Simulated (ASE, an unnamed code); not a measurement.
# Relaxing Rb2S3 (Cmc2_1) (80 atoms), part 2 of 2

Aim: bring Rb2S3 (Cmc2_1) (80 atoms) to a nearby minimum of the energy and see what moves.

unnamed code; Kohn-Sham DFT, LDA, PAW (set soft_2), plane waves.

The cell: 32 Rb and 48 S. Only the Γ point is sampled, in a cell whose shortest periodic width is 10 Å.

So far. Step 3 (Relaxation): The relaxation changed the energy by -24.7 meV/atom, and atoms moved by 0.12 Å r.m.s., 0.23 Å at most.

### Step 5. Single point at the relaxed geometry

The electronic structure is read at the final geometry, in a run of its own.

input.yaml reads:

```yaml
crystal:
  lattice:
    - [15.026, 0.0, 0.0]
    - [0.0, 10.375, 0.0]
    - [0.0, 0.0, 15.538]
  atoms:
    - { symbol: Rb, position: [0.2508, 0.92212, 0.15583] }
    - { symbol: Rb, position: [0.25069, 0.08148, 0.40597] }
    - { symbol: Rb, position: [0.00013, 0.42229, 0.15637] }
    - { symbol: Rb, position: [0.00011, 0.58065, 0.40612] }
    [... 70 atom lines left out ...]
    - { symbol: S, position: [0.86274, 0.33878, 0.82707] }
    - { symbol: S, position: [0.63852, 0.66117, 0.57732] }
    - { symbol: S, position: [0.75003, 0.70454, 0.50263] }
    - { symbol: S, position: [0.75148, 0.29605, 0.75186] }
    - { symbol: S, position: [0.5017, 0.20487, 0.50151] }
    - { symbol: S, position: [0.50125, 0.7962, 0.75254] }
kpoints:
  mp_grid: { grid: [1, 1, 1] }
hamiltonian:
  xc: lda
scf:
  occupations: { method: fermi_dirac, width: 0.025 }
output:
  forces: true
  stress: true
  populations: intrinsic
  dos:
    method: { smearing: { sigma: 0.08 } }
    de: 0.1
    projected: { site_lists: { Rb: [Rb], S: [S] } }
  eigenvalues: true
  write_density: true
  write_potential: true
  volumetric_format: npy
```

Started as:

```bash
dft run input.yaml --threads 4 --pin off --max-ram 8192MiB --backend cpu --events-out ev --progress --plain --runs-dir out
```

Log:

```text
[...]
Crystal: 80 atoms, lattice volume = 2422.293 Å³
Basis set: ecut = 420 eV, 47323 PW (Γ)
Bands: 368, of which v1, the nominal top of the filled ones, is band 288 counted from 1 (287 counted from 0)
Symmetry: 1 space group operations
[...]
k-points: 1
[...]
SCF iter   1: F=—  HF=-143268.082680 eV  |F-HF|=—  |Δ(HF+E_count)|=         —  Δρ=5.27e-3  dr2=6.53e-1  ethr=1.77e-3  ⟨swp⟩=7.0  Hψ=1706  notcnv=0  defer=31
[...]
SCF iter   9: F=-143267.906678 eV  HF=-143267.906678 eV  |F-HF|=2.12e-9  |Δ(HF+E_count)|=   1.57e-8  Δρ=3.64e-7  dr2=6.93e-9  ethr=1.74e-11  ⟨swp⟩=8.0  Hψ=2132  notcnv=0
SCF 1 converged in 9 iterations: F = -143267.906678 eV  dr2 = 6.93e-9
[...]
SCF converged after 9 iterations
Free energy (F): -143267.906678 eV
[...]
Internal energy: -143267.906678 eV  (E = F + TS)
E sigma→0 (E₀):  -143267.906678 eV
Fermi energy:    4.809737 eV
[...]
--- Forces (eV/Å), atoms counted from 1 ---
  atom   1  Rb    -0.00939863    -0.00659718    -0.00055934
  atom   2  Rb    -0.00401716    -0.00590497    -0.00709107
  atom   3  Rb     0.00502669    -0.00426074    -0.00093560
  atom   4  Rb     0.00175855    -0.00430105     0.00040805
  atom   5  Rb    -0.00319055    -0.01083113    -0.00179844
  atom   6  Rb    -0.00192399     0.00492685    -0.00387985
  atom   7  Rb     0.00181365    -0.01667011     0.00236823
  atom   8  Rb     0.01297145     0.02046456    -0.00610291
  atom   9  S      0.00631606     0.00308510     0.00452043
  atom  10  S      0.00167255    -0.00133651    -0.00157236
  atom  11  S     -0.00132053    -0.00096495     0.01195314
  atom  12  S      0.00614616     0.00224989     0.00965879
  atom  13  S      0.01444229     0.00807378     0.00097602
  atom  14  S     -0.00289443    -0.00438433     0.00424136
[...]
atom  79  S     -0.00229833    -0.01383374    -0.00394224
  atom  80  S     -0.00135151     0.00761642    -0.02188654
  max |Σ_I F_I| component: 5.41e-4 eV/Å
--- Stress (GPa, compression-positive) ---
       -1.778396       0.001325       0.000052
        0.001325      -1.612649      -0.000196
        0.000052      -0.000196      -1.786926
  P = ⅓ Tr σ = -1.7260 GPa (-17.260 kbar)
--- Band table (eV) ---
[...]
--- intrinsic populations: 80 sites ---
  site symbol       q [e]
     0     Rb      8.2500
     1     Rb      8.2501
     2     Rb      8.2501
[...]
79      S      6.0760
  spilling = -0.000000 (of n_electrons = 576.000000)
```

Wall time 36 s (4 threads of Arm Neoverse V2, shared host); peak memory 2.5 GiB; 2.3 min of CPU time.

The run gave:

```
free energy                                      : -143267.9067 eV
free energy per atom                             : -1790.8488 eV/atom
SCF cycles                                       : 9
pressure                                         : -1.726 GPa
r.m.s. force component                           : 0.00776 eV/Å
longest force                                    : 0.02591 eV/Å
Fermi energy                                     : 4.81 eV
gap (highest filled to lowest empty level) : 1.168 eV
```

Intrinsic-atomic-orbital charges by element and coordination:

| element | coordination | atoms | mean charge (e) | spread | least | most |
| --- | --- | --- | --- | --- | --- | --- |
| Rb | all | 32 | 0.739 | 0.0112 | 0.727 | 0.750 |
| S | all | 48 | -0.492 | 0.295 | -0.702 | -0.0751 |
| S | 4 | 16 | -0.0756 | 3.0e-4 | -0.0761 | -0.0751 |
| S | 7 | 32 | -0.701 | 7.0e-4 | -0.702 | -0.700 |

States in the cell by windows of 1 eV, zero at the Fermi level; the larger projections on atomic orbitals stand beside the total:

| from (eV) | to (eV) | total | S p | Rb s | S s | Rb p |
| --- | --- | --- | --- | --- | --- | --- |
| -18 | -17 | 0.0 | 0.0 | 0.0 | 0.0 | 0.0 |
| -17 | -16 | 1.1 | 0.1 | 0.1 | 0.9 | 0.0 |
| -16 | -15 | 30.9 | 4.0 | 1.6 | 24.8 | 0.3 |
| -15 | -14 | 0.0 | 0.0 | 0.0 | 0.0 | 0.0 |
| -14 | -13 | 7.3 | 1.2 | 0.2 | 5.3 | 0.6 |
| -13 | -12 | 24.7 | 4.0 | 0.6 | 18.8 | 1.1 |
| -12 | -11 | 118.7 | 2.4 | 0.7 | 3.9 | 111.6 |
| -11 | -10 | 95.9 | 3.4 | 0.6 | 18.1 | 73.7 |
| -10 | -9 | 9.3 | 0.9 | 0.1 | 7.0 | 1.3 |
| -9 | -6 | 0.0 | 0.0 | 0.0 | 0.0 | 0.0 |
| -6 | -5 | 42.8 | 36.8 | 0.9 | 4.1 | 0.4 |
| -5 | -4 | 53.2 | 47.8 | 1.6 | 1.9 | 1.2 |
| -4 | -3 | 0.0 | 0.0 | 0.0 | 0.0 | 0.0 |
| -3 | -2 | 70.9 | 64.8 | 2.3 | 1.2 | 0.8 |
| -2 | -1 | 26.1 | 24.9 | 0.1 | 0.2 | 0.2 |
| -1 | 0 | 31.1 | 29.0 | 0.6 | 0.1 | 0.1 |
| 0 | 1 | 4.0 | 2.7 | 0.4 | 0.6 | 0.0 |
| 1 | 2 | 29.2 | 19.7 | 2.4 | 3.4 | 0.1 |
| 2 | 3 | 35.1 | 20.2 | 5.9 | 2.5 | 0.1 |
| 3 | 4 | 48.1 | 7.8 | 15.7 | 0.9 | 0.2 |

The curve was stored every 0.10 eV, coarse against its broadening of 0.08 eV, so these counts are rough.

The stored curve holds about 512 of the 576 electrons; the rest, give or take the few that broadening carries across the Fermi level, lie in deeper levels below its range.

The levels nearest the highest filled one (over half full), pooled over k-points and spins:

| level less the highest filled one (eV) | occupation |
| --- | --- |
| -0.153 | 2 |
| -0.144 | 2 |
| -0.143 | 2 |
| -0.0386 | 2 |
| -9.0e-4 | 2 |
| 0 | 2 |
| 1.17 | 0 |
| 1.45 | 0 |
| 1.91 | 0 |
| 1.91 | 0 |
| 1.95 | 0 |
| 1.95 | 0 |

Valence density in the bc plane at fractional x = 0.000, with atoms of Rb and S within 0.2 Å of it. It is the smooth field of the valence electrons, not physical close to the nuclei.

Ten even steps from '_' (0.0 e/Å³) to '@' (2.0 e/Å³), each cell a mean:
```
______::==++====--..__________..::::..________..--**##++::
________........____________::##@@%%%%--__________________
____________________________--%%%%%%@@==..________________
____......____________________::====--..__________________
..++%%%%##--______________________________::::--::..______
::%%@@##@@++..__________________________::++==::==--..____
..--****++::________..::--::..__________..==++==++--..____
__________________..++@@%%@@++..____________..::..________
__________________..**@@%%@@**..__________________________
____________________..--==--..____________________......__
______..::----::..____________________________..++%%%%##--
..____::==--::++==..__________________________::%%@@##@@**
______::==++====--..__________..::::..________..--**##++::
________........____________::##@@%%%%--__________________
____________________________--%%%%%%@@==..________________
____....______________________::====--..__________________
..++%%%%##--______________________________::----::..______
::%%@@##@@++..__________________________::++==::==--..____
..--****++::________..::--::..__________..======++--..____
__________________..++@@%%@@++..____________..::..________
__________________..**@@%%@@**..__________________________
____________________..--==--..____________________......__
______..::----::..____________________________..==##%%##--
..____::==--::++==..__________________________::%%@@##@@**
```
Columns run along b (10.4 Å), rows up along c (15.5 Å). Atoms in or near the plane, at fractional coordinates: Rb at (0.42, 0.16), Rb at (0.58, 0.41), Rb at (0.90, 0.02), Rb at (0.10, 0.27), S at (0.21, 0.00), S at (0.80, 0.25), Rb at (0.42, 0.66), Rb at (0.58, 0.91), Rb at (0.90, 0.52), Rb at (0.10, 0.77), S at (0.20, 0.50), S at (0.80, 0.75).

Electrostatic potential energy in the bc plane at fractional x = 0.000, with atoms of Rb and S within 0.2 Å of it. With pseudopotentials it is smooth inside the atoms' cores, unlike the true potential.

Ten even steps from '0' (-104 eV) to '9' (8 eV), each cell a mean:
```
99998667899999998899999986578
99999999999999852148999999999
99999999999999840038999999999
99999999999999987789999999999
97435899999999999999998889999
84001799999999999999976667999
98657899999888999999986668999
99999999997212799999999999999
99999999996101699999999999999
99999999999878999999999999999
99999888999999999999999974358
99996666899999999999999840017
99997667899999998899999986578
99999999999999852148999999999
99999999999999840038999999999
99999999999999987789999999999
97435899999999999999998789999
84001799999999999999976667999
98657899999888999999986668999
99999999997212799999999999999
99999999996101699999999999999
99999999999878999999999999999
99999878999999999999999974358
99996666899999999999999840016
```
Columns run along b (10.4 Å; values clipped at the 3rd and 97th percentile), rows up along c (15.5 Å). Atoms in or near the plane, at fractional coordinates: Rb at (0.42, 0.16), Rb at (0.58, 0.41), Rb at (0.90, 0.02), Rb at (0.10, 0.27), S at (0.21, 0.00), S at (0.80, 0.25), Rb at (0.42, 0.66), Rb at (0.58, 0.91), Rb at (0.90, 0.52), Rb at (0.10, 0.77), S at (0.20, 0.50), S at (0.80, 0.75).

Mean intrinsic-atomic-orbital charges: Rb +0.74, S -0.49 e. The largest share in the top eV of filled states is S p (97 % of the projected weight), and in the lowest eV of empty states S p (77 % of the projected weight).

The surroundings of S59, whose charge lies farthest from its element's mean, nearest first, numbered as they follow in the input and with coordinates relative to it.

| atom | x | y | z | distance (Å) | bonds | intrinsic-atomic-orbital charge (e) |
| --- | --- | --- | --- | --- | --- | --- |
| S59 | 0.00 | 0.00 | 0.00 | 0.00 | 4 | -0.08 |
| S12 | -1.68 | -0.44 | 1.16 | 2.09 | 7 | -0.70 |
| S49 | 1.68 | -0.44 | 1.16 | 2.09 | 7 | -0.70 |
| Rb47 | 0.00 | -3.20 | 0.28 | 3.21 | 7 | 0.73 |
| Rb43 | 0.01 | 2.25 | 2.39 | 3.28 | 7 | 0.75 |
| S35 | -2.06 | 1.40 | -2.71 | 3.68 | 7 | -0.70 |
| S74 | 2.09 | 1.39 | -2.72 | 3.70 | 7 | -0.70 |
| Rb68 | 0.01 | -1.04 | -3.62 | 3.76 | 7 | 0.73 |
| Rb64 | 0.01 | 3.88 | -1.49 | 4.16 | 7 | 0.75 |
| Rb22 | -3.74 | -1.29 | -1.48 | 4.23 | 7 | 0.75 |
| Rb62 | 3.76 | -1.29 | -1.48 | 4.25 | 7 | 0.75 |
| Rb5 | -3.75 | 2.00 | 0.28 | 4.26 | 7 | 0.73 |
| Rb45 | 3.76 | 2.00 | 0.27 | 4.26 | 7 | 0.73 |
| Rb48 | -0.01 | -1.03 | 4.15 | 4.28 | 7 | 0.73 |

The column of bonds counts only the pairs S-S within 2.48 Å, S-Rb within 3.68 Å; other neighbours, such as metal atoms beside each other in a compound, aren't counted, and periodic images can show an atom twice.

### Step 6. What came out

| Quantity | Value |
| --- | --- |
| energy change in the relaxation | -24.71 meV/atom |
| r.m.s. displacement | 0.118 Å |
| largest displacement | 0.229 Å |
| free energy per atom | -1790.8488 eV/atom |
| density | 2.93 g/cm³ |
| pressure | -1.726 GPa |
| r.m.s. force component | 0.00776 eV/Å |
| gap (highest filled to lowest empty level) | 1.168 eV |
| wall time of the 3 DFT runs | 2 min |

What this shows: Relaxation lowers the energy by 24.7 meV/atom and moves atoms by 0.12 Å r.m.s.; the r.m.s. force component goes from 0.52 to 0.0078 eV/Å, the pressure goes from -1.9 to -1.7 GPa, and the gap from 0.997 to 1.17 eV. By the final cutoffs 7 of 263 bonded pairs parted and 0 joined. The r.m.s. move is of the size of the random displacements put into the start (0.104 Å r.m.s. in three dimensions). From the first step to the last the energy fell by 1.977 eV, and the largest move was 0.23 Å (S40, with 1 other atom within 2 % of it). The S-Rb bonds go from 3.419 Å (spread 0.130) to 3.392 Å (spread 0.086), and their number from 231 to 224. Counting bonds as in the table, all Rb atoms have 7 and 67 % of S atoms have 7 bonded neighbours. Between filled and empty levels lie 1.17 eV at Γ alone; the mesh holds the band edges only if they fold onto it, so the gap at this level can be narrower or closed, while local or semilocal functionals tend to narrow gaps against experiment.

What to keep in mind: The pressure of -1.7 GPa means that a free cell would contract at this level.

[Logs are printed without paths, hosts, clocks, repeated set-up lines and the standing remarks that a program may print on its own settings, such as how far it seeks lower states.]

[Hosts, paths, dates, database ids (printed as entryN), source tags and the programs' standing remarks are cut or masked in the printed files.]
